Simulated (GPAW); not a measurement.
Consider KF (Pm-3m).

```xyz
2
Lattice="3.2590 0.0000 0.0000 0.0000 3.2590 0.0000 0.0000 0.0000 3.2590" Properties=species:S:1:pos:R:3 pbc="T T T"
K     0.0000    0.0000    0.0000
F     1.6295    1.6295    1.6295
```

Absorber: atom 2, with 8 K at 2.82 Å (cubic, site symmetry m-3m). Method: GPAW, LDA, full core hole (charged cell), 8-atom cell with 5.6 Å between holes, 5×5×5 k points, dipole transitions, Gaussian full width 0.9 eV up to 4 eV, rising linearly to 3.5 eV at 25 eV.

What does the F K edge look like?

Main maxima up to 24 eV above the zero (height): 3.4 eV (3.00), 5.1 eV (1.97), 11.3 eV (0.89) and 21.6 eV (2.17). A K edge sees empty p states on the absorber. The total-energy difference plus the lowest empty eigenvalue puts the zero at 689.09 eV. One term is added: -9.89 eV, since the hole is spin-paired here and a spin-polarised one costs that much less in the free atom (computed apart). The photon energy is then 679.20 eV. The functional and the charged cell's background leave an error in such absolute values: in the free atom LDA prices this hole 4.7 eV below PBE (computed apart), and PBE is itself good to a few eV.

The F K spectrum (energy from the lowest empty level; intensity scaled to a mean of 1 over the first 20 eV):

| E (eV) | intensity |
| --- | --- |
| -2.0 | 0.00 |
| -1.5 | 0.00 |
| -1.0 | 0.00 |
| -0.5 | 0.00 |
| 0.0 | 0.01 |
| 0.5 | 0.06 |
| 1.0 | 0.18 |
| 1.5 | 0.33 |
| 2.0 | 0.56 |
| 2.5 | 1.49 |
| 3.0 | 2.62 |
| 3.5 | 2.99 |
| 4.0 | 2.26 |
| 4.5 | 1.83 |
| 5.0 | 1.96 |
| 5.5 | 1.81 |
| 6.0 | 1.36 |
| 6.5 | 1.16 |
| 7.0 | 1.15 |
| 7.5 | 0.89 |
| 8.0 | 0.57 |
| 8.5 | 0.38 |
| 9.0 | 0.26 |
| 9.5 | 0.24 |
| 10.0 | 0.38 |
| 10.5 | 0.65 |
| 11.0 | 0.85 |
| 11.5 | 0.88 |
| 12.0 | 0.80 |
| 12.5 | 0.74 |
| 13.0 | 0.73 |
| 13.5 | 0.76 |
| 14.0 | 0.79 |
| 14.5 | 0.82 |
| 15.0 | 0.84 |
| 15.5 | 0.87 |
| 16.0 | 0.90 |
| 16.5 | 0.93 |
| 17.0 | 0.95 |
| 17.5 | 0.95 |
| 18.0 | 0.95 |
| 18.5 | 0.98 |
| 19.0 | 1.08 |
| 19.5 | 1.27 |
| 20.0 | 1.53 |
| 20.5 | 1.81 |
| 21.0 | 2.05 |
| 21.5 | 2.16 |
| 22.0 | 2.13 |
| 22.5 | 1.95 |
| 23.0 | 1.68 |
| 23.5 | 1.39 |
| 24.0 | 1.14 |
| 24.5 | 0.96 |
| 25.0 | 0.85 |
| 25.5 | 0.79 |
| 26.0 | 0.76 |
| 26.5 | 0.74 |
| 27.0 | 0.71 |
| 27.5 | 0.67 |
| 28.0 | 0.62 |
| 28.5 | 0.57 |
| 29.0 | 0.54 |
| 29.5 | 0.53 |

The holes are only 5.6 Å apart, so the shape is probably not converged with cell size; no larger cell was run here. The mesh is coarse (0.27 Å⁻¹ between points), so small maxima may be mesh ripples. Lifetime broadening is put in by hand, and intensities beyond about 20 eV depend on it and on the partial waves. The structure is a computed Materials Project entry and may be a hypothetical form.

Run times and hardware (GPAW, LDA, KF, cutoff 500 eV), all on 4 MPI ranks of AMD EPYC 9R14 (Zen 4), shared host:

| run | atoms | k-mesh | spectrum's k-mesh | empty bands | core hole | wall time |
| --- | --- | --- | --- | --- | --- | --- |
| SCF | 2 | 8×8×8 | – | – | – | 4.7 s |
| core-level spectrum | 8 | 4×4×4 | 5×5×5 | 85 | FCH | 25 s |

[Banner, clock and machine lines of the logs are left out without a mark of their own.]

[Logs are printed without paths, hosts, clocks, repeated set-up lines and the standing remarks that a program may print on its own settings, such as how far it seeks lower states.]

[Hosts, paths, dates, database ids (printed as entryN), source tags and the programs' standing remarks are cut or masked in the printed files.]

[Lists of maxima count a maximum above −3 eV only where it reaches 4 % of the highest in the window and stands out from its surroundings by 2 % of it (1.5 % where it reaches 55 %); shoulders and weaker maxima are passed over, and of the rest the first, up to two pre-edge ones and the few strongest are named.]
